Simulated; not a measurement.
# The complex V_B-V_O in GaBO3 (R-3c) at charge −2

One charge state (−2) of a complex in GaBO3 (R-3c), run in a cell of 80 host atoms with 1 B and 1 O taken out.

Method: plane-wave PAW DFT, PBEsol; relaxation and single points of a defect supercell at fixed charge in a uniform background.

## 1. The structure

The cell holds 78 atoms: 16 Ga, 15 B and 47 O. Cell: a = 10.832 Å, b = 10.832 Å, c = 10.832 Å, α = 50.1°, β = 50.1°, γ = 50.1°. It derives from GaBO3 (space group R-3c). Nearest the centre at fractional (0.625, 0.550, 0.200): O25 at 1.83 Å, O75 at 1.83 Å, Ga41 at 2.39 Å, Ga70 at 2.39 Å, O28 at 2.72 Å, O66 at 2.72 Å, O48 at 2.77 Å, O68 at 2.77 Å. The cell carries charge −2.

Structure file:

```xyz
78
Lattice="4.5849 2.6471 9.4498 -4.5849 2.6471 9.4498 0.0000 -5.2942 9.4498" Properties=species:S:1:pos:R:3 pbc="T T T"
Ga    0.0000    0.0000    7.0874
Ga    0.0000    0.0000    0.0000
B     0.0000    0.0000    3.5437
B     0.0000    0.0000   10.6311
O     0.9120    1.3235    8.2686
O    -1.6022    0.1281    8.2686
O     0.6902   -1.4516    8.2686
O     1.6022   -0.1281    5.9062
O    -0.6902    1.4516    5.9062
O    -0.9120   -1.3235    5.9062
Ga    0.0000   -2.6471   11.8123
Ga    0.0000   -2.6471    4.7249
B     0.0000   -2.6471    8.2686
B     0.0000   -2.6471   15.3560
O     0.9120   -1.3235   12.9935
O    -1.6022   -2.5190   12.9935
O     0.6902   -4.0987   12.9935
O     1.6022   -2.7752   10.6311
O    -0.6902   -1.1955   10.6311
O    -0.9120   -3.9706   10.6311
Ga   -2.2925    1.3235   11.8123
Ga   -2.2925    1.3235    4.7249
B    -2.2925    1.3235    8.2686
B    -2.2925    1.3235   15.3560
O    -1.3804    2.6471   12.9935
O    -3.8947    1.4516   12.9935
O    -1.6022   -0.1281   12.9935
O    -0.6902    1.1955   10.6311
O    -2.9827    2.7752   10.6311
O    -3.2045    0.0000   10.6311
Ga   -2.2925   -1.3235   16.5372
Ga   -2.2925   -1.3235    9.4498
B    -2.2925   -1.3235   12.9935
B    -2.2925   -1.3235   20.0809
O    -1.3804    0.0000   17.7185
O    -3.8947   -1.1955   17.7185
O    -1.6022   -2.7752   17.7185
O    -0.6902   -1.4516   15.3560
O    -2.9827    0.1281   15.3560
O    -3.2045   -2.6471   15.3560
Ga    2.2925    1.3235   11.8123
Ga    2.2925    1.3235    4.7249
B     2.2925    1.3235    8.2686
B     2.2925    1.3235   15.3560
O     3.2045    2.6471   12.9935
O     2.9827   -0.1281   12.9935
O     3.8947    1.1955   10.6311
O     1.6022    2.7752   10.6311
O     1.3804    0.0000   10.6311
Ga    2.2925   -1.3235   16.5372
Ga    2.2925   -1.3235    9.4498
B     2.2925   -1.3235   12.9935
B     2.2925   -1.3235   20.0809
O     3.2045    0.0000   17.7185
O     0.6902   -1.1955   17.7185
O     2.9827   -2.7752   17.7185
O     3.8947   -1.4516   15.3560
O     1.6022    0.1281   15.3560
O     1.3804   -2.6471   15.3560
Ga    0.0000    2.6471   16.5372
Ga    0.0000    2.6471    9.4498
B     0.0000    2.6471   20.0809
O     0.9120    3.9706   17.7185
O    -1.6022    2.7752   17.7185
O     0.6902    1.1955   17.7185
O     1.6022    2.5190   15.3560
O    -0.6902    4.0987   15.3560
O    -0.9120    1.3235   15.3560
Ga    0.0000    0.0000   21.2622
Ga    0.0000    0.0000   14.1748
B     0.0000    0.0000   17.7185
B     0.0000    0.0000   24.8058
O     0.9120    1.3235   22.4434
O    -1.6022    0.1281   22.4434
O     0.6902   -1.4516   22.4434
O     1.6022   -0.1281   20.0809
O    -0.6902    1.4516   20.0809
O    -0.9120   -1.3235   20.0809
```

Screening for the image-charge correction: ε∞ = (3.90, 3.90, 3.48), ε0 = (10.39, 10.39, 11.08), computed on the host (DFPT, PBEsol).

The cell's shortest repeat is 9.2 Å.

The total moment is held at 1 μB.

## 2. Relaxation, PBEsol

Random displacements of about 0.05 Å break the site symmetry at the start, so that the relaxation can reach a distorted minimum if there is one. Forces are taken at one point at (¼, ¼, ¼). The cell holds 2 electrons more than the neutral one, with a uniform background that keeps it neutral on the whole. The electron count is odd, so at least one spin is unpaired; this run locks the moment at 1 μB.

Contents of qm2_M1.relax/input.yaml:

```yaml
crystal:
  lattice:
    - [2.29245231, 1.32354796, 4.72492267]
    - [-2.29245231, 1.32354796, 4.72492267]
    - [0.0, -2.64709591, 4.72492267]
  atoms:
    - { symbol: Ga, position: [0.5, 0.5, 0.5] }
    - { symbol: Ga, position: [0.0, 0.0, 0.0] }
    - { symbol: B, position: [0.25, 0.25, 0.25] }
    - { symbol: B, position: [0.75, 0.75, 0.75] }
    - { symbol: O, position: [0.94892307, 0.55107693, 0.25] }
    - { symbol: O, position: [0.25, 0.94892307, 0.55107693] }
    - { symbol: O, position: [0.55107693, 0.25, 0.94892307] }
    - { symbol: O, position: [0.75, 0.05107693, 0.44892307] }
    - { symbol: O, position: [0.44892307, 0.75, 0.05107693] }
    - { symbol: O, position: [0.05107693, 0.44892307, 0.75] }
  supercell: [2, 2, 2]
  defects: [{ vacancy: 62 }, { vacancy: 45 }]
total_charge: -2
basis:
  ecutwfc: 420
  xc_grid: 2
hamiltonian:
  xc: pbesol
kpoints:
  mp_grid: { grid: [1, 1, 1], shift: [0.25, 0.25, 0.25] }
magnetization:
  spin_polarized: true
  initial_magnetization: 1
  spin_locking: { lock_magnetization: hard }
scf:
  occupations: { method: fixed }
  max_iter: 60
output:
  forces: true
  charged_corrections:
    epsilon: [3.9, 3.9, 3.48]
    static_epsilon: [10.39, 10.39, 11.08]
    defect_position: [0.625, 0.549731, 0.200269]
relax:
  f_tol: 0.02
  max_steps: 80
  random_displacement: { amplitude: 0.05, seed: 6866 }
checkpoint:
  write: "../qm2_M1.relax.run"
  compress: false
  write_wavefunctions: true
  write_every: 100000
```

Command:

```console
dft run input.yaml --threads 4 --pin off --max-ram 14131MiB --backend cpu --events-out ev --progress --plain --runs-dir out
```

Numbers of over 12 decimals in the logs are rounded to 6 here.

What it wrote:

```text
[... repeated set-up lines and file paths are left out, and long positions are rounded to six places ...]
Engine: dft, aarch64-unknown-linux-gnu
Pseudopotentials: kind: paw
Pseudopotential: Ga, paw, valence charge 13, recommended cutoff 420 eV (normal), Ga.paw
Pseudopotential: B, paw, valence charge 3, recommended cutoff 420 eV (normal), B.paw
Pseudopotential: O, paw, valence charge 6, recommended cutoff 420 eV (normal), O.paw
Functional definition: PBEsol
  exchange = pbesol_x
  correlation = pbesol_c
Crystal: 78 atoms, lattice volume = 688.139 Å³
Basis set: ecut = 420 eV, 13447 PW (Γ), exchange–correlation on 150×150×150 points (8 copies of the dense FFT grid, shifted against one another)
Bands: 347, of which v1, the nominal top of the filled ones, is band 269 counted from 1 (268 counted from 0)
Symmetry: 1 space group operations
k-points: 1
Non-local potential: Ga, projectors of the file, l = 0: 2, l = 1: 2, l = 2: 3, l = 3: 1
Non-local potential: B, projectors of the file, l = 0: 2, l = 1: 2, l = 2: 1
Non-local potential: O, projectors of the file, l = 0: 2, l = 1: 2, l = 2: 1
PAW form: soft (Blöchl's): semilocal exchange-correlation on the pseudo side does not see the compensation charge
PAW frozen core: Ga, regenerated for the run's functional, and the local potential with it (the file was generated under x = pbe(κ = 0.804, μ = 0.219515), c = pbe(β = 0.066725))
PAW frozen core: B, regenerated for the run's functional, and the local potential with it (the file was generated under x = pbe(κ = 0.804, μ = 0.219515), c = pbe(β = 0.066725))
PAW frozen core: O, regenerated for the run's functional, and the local potential with it (the file was generated under x = pbe(κ = 0.804, μ = 0.219515), c = pbe(β = 0.066725))
PAW one-centre angular grid: Ga, 590 points (default); XC on 64 Gauss nodes
PAW one-centre angular grid: B, 110 points (default); XC on 64 Gauss nodes
PAW one-centre angular grid: O, 110 points (default); XC on 64 Gauss nodes
Initial density: superposition of atomic densities (chi_scale 0.1, normalization cell, long waves kept (reshape's long-wave potential 0.14 eV rms))
Starting moments: Σ|m| = 1 μB on 78 of 78 sites
Initial wavefunctions: pseudopotential atomic-orbital guess
Functional: x = pbesol(κ = 0.804, μ = 0.123457), c = pbesol(β = 0.046)
SCF iter   1: F=—  HF=-88580.959707 eV  |F-HF|=—  |Δ(HF+E_count)|=         —  Δρ=5.89e-2 (↑5.67e-2 ↓5.89e-2)  dr2=5.36e1  dr2_m=6.51e-2  M=1.000 μB ∫|m|=1.051 μB  β_m=0.30  ethr=3.10e-3  ⟨swp⟩=5.0  Hψ=1948  notcnv=0  defer=152
preconditioner: auto → Resta (q_TF=auto, 2.618 Å⁻¹)  ε∞=3.9  [insulator: Δε(μ)=1.302 eV  Ē_g=19.166 eV  n_scr=210 (ndim 8)  ℏωp=32.8 eV  f_vac=0.004  ε∞_Penn≈3.9]
spin=Collinear: Resta preconditioning applied to the charge; magnetization (m = ρ↑ − ρ↓) channel mixes plain (no charge-response kernel on spin).
SCF iter   2: F=—  HF=-88570.003401 eV  |F-HF|=—  |Δ(HF+E_count)|=    1.10e1  Δρ=3.82e-2 (↑3.67e-2 ↓3.82e-2)  dr2=2.14e1  dr2_m=3.37e-2  M=1.000 μB ∫|m|=1.056 μB  β_m=0.53  ethr=3.10e-3  ⟨swp⟩=2.0  Hψ=1173  notcnv=0  defer=148
SCF iter   3: F=—  HF=-88562.910402 eV  |F-HF|=—  |Δ(HF+E_count)|=    7.09e0  Δρ=9.23e-3 (↑8.93e-3 ↓9.23e-3)  dr2=1.59e0  dr2_m=2.21e-3  M=1.000 μB ∫|m|=1.087 μB  β_m=0.60  ethr=3.10e-3  ⟨swp⟩=3.0  Hψ=1264  notcnv=0  defer=146
SCF iter   4: F=—  HF=-88562.540913 eV  |F-HF|=—  |Δ(HF+E_count)|=   3.69e-1  Δρ=3.64e-3 (↑2.83e-3 ↓3.64e-3)  dr2=2.65e-1  dr2_m=3.04e-3  M=1.000 μB ∫|m|=1.100 μB  β_m=0.65  ethr=2.97e-4  ⟨swp⟩=2.5  Hψ=1166  notcnv=0  defer=153
SCF iter   5: F=—  HF=-88562.573317 eV  |F-HF|=—  |Δ(HF+E_count)|=   3.24e-2  Δρ=2.57e-3 (↑2.19e-3 ↓2.57e-3)  dr2=1.65e-1  dr2_m=5.99e-4  M=1.000 μB ∫|m|=1.106 μB  β_m=0.64  ethr=4.94e-5  ⟨swp⟩=3.0  Hψ=1012  notcnv=0  defer=153
SCF iter   6: F=—  HF=-88562.565288 eV  |F-HF|=—  |Δ(HF+E_count)|=   8.03e-3  Δρ=6.86e-4 (↑5.80e-4 ↓6.86e-4)  dr2=9.70e-3  dr2_m=2.01e-4  M=1.000 μB ∫|m|=1.107 μB  β_m=0.58  ethr=3.08e-5  ⟨swp⟩=2.0  Hψ=1139  notcnv=0  defer=153
SCF iter   7: F=—  HF=-88562.564608 eV  |F-HF|=—  |Δ(HF+E_count)|=   6.80e-4  Δρ=3.22e-4 (↑1.90e-4 ↓3.22e-4)  dr2=1.70e-3  dr2_m=1.00e-4  M=1.000 μB ∫|m|=1.108 μB  β_m=0.70  ethr=1.81e-6  ⟨swp⟩=3.0  Hψ=1006  notcnv=0  defer=153
SCF iter   8: F=—  HF=-88562.564882 eV  |F-HF|=—  |Δ(HF+E_count)|=   2.74e-4  Δρ=1.59e-4 (↑1.58e-4 ↓1.59e-4)  dr2=6.24e-4  dr2_m=3.81e-6  M=1.000 μB ∫|m|=1.108 μB  β_m=0.59  ethr=3.17e-7  ⟨swp⟩=3.0  Hψ=1003  notcnv=0  defer=153
SCF iter   9: F=—  HF=-88562.564805 eV  |F-HF|=—  |Δ(HF+E_count)|=   7.74e-5  Δρ=4.04e-5 (↑4.04e-5 ↓3.71e-5)  dr2=2.81e-5  dr2_m=4.73e-7  M=1.000 μB ∫|m|=1.109 μB  β_m=0.73  ethr=1.16e-7  ⟨swp⟩=3.0  Hψ=1002  notcnv=0  defer=153
SCF iter  10: F=—  HF=-88562.564816 eV  |F-HF|=—  |Δ(HF+E_count)|=   1.16e-5  Δρ=1.40e-5 (↑1.40e-5 ↓1.27e-5)  dr2=3.46e-6  dr2_m=1.62e-7  M=1.000 μB ∫|m|=1.109 μB  β_m=0.86  ethr=1.86e-9  ⟨swp⟩=4.0  Hψ=1744  notcnv=0
SCF iter  11: F=-88562.564819 eV  HF=-88562.564819 eV  |F-HF|=5.32e-7  |Δ(HF+E_count)|=   2.62e-6  Δρ=5.79e-6 (↑5.67e-6 ↓5.79e-6)  dr2=5.95e-7  dr2_m=5.72e-9  M=1.000 μB ∫|m|=1.109 μB  ethr=6.45e-10  ⟨swp⟩=3.0  Hψ=1685  notcnv=0
SCF 1 converged in 11 iterations: F = -88562.564819 eV  dr2 = 5.95e-7
  greatest PAW one-centre occupation: 0.998 electrons in one spin orbital (limit 2), on the Ga atom at site 59 (counted from 0), in its partial waves of l = 2
relax step   1: F+E_penalty+E_count = -88562.56481852 eV  Δ(F+E_penalty+E_count) = +0.000e0 eV  max|allowed force component| = 4.676e0 eV/Å  Δτ_max = 0.0000 Å  (11 SCF iters, dr2 threshold 1.00e-5 eV, accepted)
[... the SCF cycles and remarks between the steps are left out from here to the last step ...]
relax step   2: F+E_penalty+E_count = -88565.26389663 eV  Δ(F+E_penalty+E_count) = -2.699e0 eV  max|allowed force component| = 2.325e0 eV/Å  Δτ_max = 0.0994 Å  (7 SCF iters, dr2 threshold 1.00e-4 eV, accepted)
relax step   3: F+E_penalty+E_count = -88566.38601869 eV  Δ(F+E_penalty+E_count) = -1.122e0 eV  max|allowed force component| = 4.302e-1 eV/Å  Δτ_max = 0.1334 Å  (7 SCF iters, dr2 threshold 1.00e-4 eV, accepted)
relax step   4: F+E_penalty+E_count = -88566.45565564 eV  Δ(F+E_penalty+E_count) = -6.964e-2 eV  max|allowed force component| = 1.577e-1 eV/Å  Δτ_max = 0.0663 Å  (6 SCF iters, dr2 threshold 1.16e-5 eV, accepted)
relax step   5: F+E_penalty+E_count = -88566.47367149 eV  Δ(F+E_penalty+E_count) = -1.802e-2 eV  max|allowed force component| = 2.920e-2 eV/Å  Δτ_max = 0.0403 Å  (6 SCF iters, dr2 threshold 1.55e-6 eV, accepted)
SCF iter   1: F=—  HF=-88566.473914 eV  |F-HF|=—  |Δ(HF+E_count)|=         —  Δρ=4.23e-4 (↑3.88e-4 ↓4.23e-4)  dr2=1.63e-3  dr2_m=1.31e-5  M=1.000 μB ∫|m|=1.101 μB  β_m=0.30  ethr=2.20e-6  ⟨swp⟩=5.0  Hψ=1417  notcnv=0  defer=153
SCF iter   2: F=—  HF=-88566.473622 eV  |F-HF|=—  |Δ(HF+E_count)|=   2.92e-4  Δρ=2.92e-4 (↑2.68e-4 ↓2.92e-4)  dr2=7.85e-4  dr2_m=6.43e-6  M=1.000 μB ∫|m|=1.101 μB  β_m=0.62  ethr=3.03e-7  ⟨swp⟩=1.0  Hψ=718  notcnv=0  defer=149
SCF iter   3: F=—  HF=-88566.473430 eV  |F-HF|=—  |Δ(HF+E_count)|=   1.91e-4  Δρ=2.99e-5 (↑2.99e-5 ↓2.94e-5)  dr2=1.74e-5  dr2_m=2.82e-8  M=1.000 μB ∫|m|=1.101 μB  β_m=0.68  ethr=1.46e-7  ⟨swp⟩=2.0  Hψ=998  notcnv=0  defer=149
SCF iter   4: F=—  HF=-88566.474519 eV  |F-HF|=—  |Δ(HF+E_count)|=   1.09e-3  Δρ=1.39e-5 (↑1.39e-5 ↓1.37e-5)  dr2=4.26e-6  dr2_m=4.34e-9  M=1.000 μB ∫|m|=1.101 μB  β_m=0.79  ethr=3.24e-9  ⟨swp⟩=2.0  Hψ=1044  notcnv=0  defer=146
SCF iter   5: F=—  HF=-88566.474519 eV  |F-HF|=—  |Δ(HF+E_count)|=   5.40e-8  Δρ=4.61e-6 (↑4.60e-6 ↓4.61e-6)  dr2=4.50e-7  dr2_m=1.97e-10  M=1.000 μB ∫|m|=1.101 μB  β_m=0.75  ethr=7.94e-10  ⟨swp⟩=2.0  Hψ=1004  notcnv=0  defer=146
SCF iter   6: F=-88566.474519 eV  HF=-88566.474519 eV  |F-HF|=2.91e-8  |Δ(HF+E_count)|=   7.62e-8  Δρ=1.98e-6 (↑1.97e-6 ↓1.98e-6)  dr2=7.21e-8  dr2_m=6.10e-11  M=1.000 μB ∫|m|=1.101 μB  ethr=1.86e-11  ⟨swp⟩=4.0  Hψ=1863  notcnv=0
SCF 6 converged in 6 iterations: F = -88566.474519 eV  dr2 = 7.21e-8
relax step   6: F+E_penalty+E_count = -88566.47451934 eV  Δ(F+E_penalty+E_count) = -8.478e-4 eV  max|allowed force component| = 9.141e-3 eV/Å  Δτ_max = 0.0098 Å  (6 SCF iters, accepted)
NSCF: frozen V_eff on 1 k-points
the band table was solved once a step of the walk had ended and its energy, with any forces and stress, was formed, with the checks that follow a solve (2927 applications of the Hamiltonian). They found nothing against the state; [...]
SCF converged after 6 iterations
Stability checked in part: among states of this total moment the steps that led to this state did not find it unstable. No probe was made; neither looks for a lower state of another moment (fixed_total_moment; see scf.lower_state_search)
Magnetization: 1.0000 μB (269.0000 up, 268.0000 down)
Absolute magnetization: 1.0602 μB (∫|ρ↑−ρ↓|, with the PAW one-centre terms)
Spin contamination: 0.0019 ħ² per cell (⟨S²⟩ above its minimum at these occupations)
Per-site moments (μB) at R_I (Å): [(0.000576344, 0.803662), (0.000361589, 0.806317), (0.00172307, 0.566039), [... 75 left out ...]
Free energy (F): -88566.474519 eV
Harris-Foulkes:  -88566.474519 eV  (|F-HF|=2.91e-8)
Internal energy: -88566.474519 eV  (E = F + TS)
E sigma→0 (E₀):  -88566.474519 eV
Fermi energy:    10.181119 (↑ 10.181119, ↓ 9.110157) eV
--- Per-component energies (eV) ---
  E_band       = -690.627757
  E_kinetic    = 10914.792000
  E_local      = -44847.875257  (includes V_loc(G=0)·N_el)
  E_nonlocal   = 9429.602659
  E_hartree    = 19159.301339
  E_xc         = -4979.575303
  E_vxc        = -5876.884585  (∫ρ·V_xc dr)
  E_paw        = -39689.516136  (= ΣΔE_a)
  E_vpaw       = -8628.984612  (= ΣTr[D̂ρ^β])
  E_aug_tail   = 0.116060  (compensation charges beyond the density's cutoff)
  E_ewald      = -38569.006722
  E_core_change = 15.686841  (= ΣΔE_core)
  E_smearing   = -0.000000  (= −TS)
  E_closure    = 0.000000  (closes the sum)
  E_deformation_potential = -33.473967  (in the stress; not in F)
  Σ components = -88566.474519   (vs F -88566.474519, Δ=0.00e0)
--- Forces (eV/Å), atoms counted from 1 ---
  atom   1  Ga     0.00048545     0.00057505     0.00002339
  atom   2  Ga    -0.00090138    -0.00196247    -0.00307414
  [... 22 atoms left out ...]
  atom  25  O     -0.00069970     0.00914015     0.00234118
  [... 1 atom left out ...]
  atom  27  O     -0.00211686     0.00039789    -0.00105317
  atom  28  O      0.00039462    -0.00053538    -0.00231618
  [... 12 atoms left out ...]
  atom  41  Ga     0.00421437     0.00123794    -0.00642918
  [... 3 atoms left out ...]
  atom  45  O     -0.00035670     0.00069791    -0.00121843
  [... 2 atoms left out ...]
  atom  48  O     -0.00005936     0.00013534     0.00141609
  [... 17 atoms left out ...]
  atom  66  O      0.00058277     0.00001930     0.00260830
  [... 1 atom left out ...]
  atom  68  O     -0.00126494     0.00022815    -0.00021043
  [... 1 atom left out ...]
  atom  70  Ga    -0.00293925    -0.00193662     0.00562201
  [... 4 atoms left out ...]
  atom  75  O     -0.00835725     0.00483513    -0.00343129
  [... 3 atoms left out ...]
  max |Σ_I F_I| component: 5.30e-5 eV/Å
--- Charged-cell corrections in eV (Makov–Payne, q = -2.000 e, ε = [10.390, 10.390, 11.080]) ---
  F (periodic)     = -88566.474519  (uncorrected; the corrections below are reported, never added to it)
  E_corr1          = +0.881363  (monopole, q²α_M/2ε̄L, of the cell on which ε is isotropic)
  F Makov-Payne    = -88565.593156  (F + E_corr1; no measured alignment; for a localised charge, not one spread in a band: unchecked)
  no potential alignment in this run, which stands beside a crystal: run the host's input off dft write-host-input, and read the two finished runs by dft place-levels (neither reads a slab, a wire or a sheet, whose cell leaves a vacuum)
--- Band table (eV) ---
  k-point 0 ↑: bands = ["-12.6640", "-12.2781", "-11.8342", "-11.8198", [... 339 left out ...] "20.1119", "20.2233", "20.3152", "20.3761"]
  k-point 0 ↓: bands = ["-12.6567", "-12.2653", "-11.8279", "-11.8123", [... 339 left out ...] "20.1318", "20.2520", "20.3691", "20.3928"]
--- Relaxed structure (6 steps of the walk, 6 accepted, 0 SCFs on fresh bases) ---
  F+E_penalty+E_count = -88566.47451934 eV   max|allowed force component| = 9.141e-3 eV/Å
  atoms:
    - { symbol: Ga, position: [0.248824, 0.250704, 0.248370] }
    - { symbol: Ga, position: [-0.001280, -5.8945602671382226e-5, 0.001415] }
    [... 22 atoms left out ...]
    - { symbol: O, position: [0.458937, 0.784256, 0.136275] }
    [... 1 atom left out ...]
    - { symbol: O, position: [0.278838, 0.622822, 0.471571] }
    - { symbol: O, position: [0.378123, 0.522880, 0.225457] }
    [... 12 atoms left out ...]
    - { symbol: Ga, position: [0.749702, 0.252706, 0.245854] }
    [... 3 atoms left out ...]
    - { symbol: O, position: [0.969425, 0.278854, 0.127572] }
    [... 2 atoms left out ...]
    - { symbol: O, position: [0.723113, 0.371217, 0.023545] }
    [... 17 atoms left out ...]
    - { symbol: O, position: [0.870049, 0.524973, 0.227530] }
    [... 1 atom left out ...]
    - { symbol: O, position: [0.525070, 0.726825, 0.379196] }
    [... 1 atom left out ...]
    - { symbol: Ga, position: [0.498425, 0.504548, 0.497878] }
    [... 4 atoms left out ...]
    - { symbol: O, position: [0.789286, 0.614119, 0.966119] }
    [... 3 atoms left out ...]
```

Wall time 2.8 min (4 threads of Arm Neoverse V1, shared host); peak memory 3 GiB; 11 min of CPU time.

Relaxation path:

```tsv
step	energy less that of the first step (eV)	largest force component (eV/Å)
1	0.0000	4.6763
2	-2.6991	2.3250
3	-3.8212	0.4302
4	-3.8908	0.1577
5	-3.9089	0.0292
6	-3.9097	0.0091
```

The atoms that moved most (Å, from the sites as typed, ahead of the random displacement, the mean shift of all atoms taken out):

```tsv
atom	dx	dy	dz	length
Ga42	0.083	-0.103	-0.101	0.167
Ga69	0.048	-0.123	0.101	0.166
O75	0.116	0.058	-0.047	0.138
O25	-0.108	-0.072	0.047	0.138
Ga22	-0.103	0.012	-0.081	0.132
Ga21	0.040	0.095	0.081	0.131
O16	0.045	0.050	-0.011	0.068
O26	-0.065	-0.014	0.011	0.068
```

The largest force component ends at 0.0091 eV/Å, within the tolerance of 0.02 eV/Å. The energy fell by 3.91 eV, counted from the randomly displaced start.

The atoms nearest to the centre after the run:

```tsv
atom	distance (Å)
O75	1.902
O25	1.909
Ga41	2.379
Ga70	2.382
O66	2.682
O28	2.696
O68	2.832
O48	2.835
O45	2.880
Ga22	2.882
O27	2.891
```

[end of part 1 of 2]

[Logs are printed without paths, hosts, clocks, repeated set-up lines and the standing remarks that a program may print on its own settings, such as how far it seeks lower states.]

[Hosts, paths, dates, database ids (printed as entryN), source tags and the programs' standing remarks are cut or masked in the printed files.]

[A defect's name tells the site on which it was built; relaxed atoms can leave that site.]

[For some hosts the program warned that the k-mesh of the response run may be too coarse for force constants and the static dielectric constant; such warnings are not shown here.]
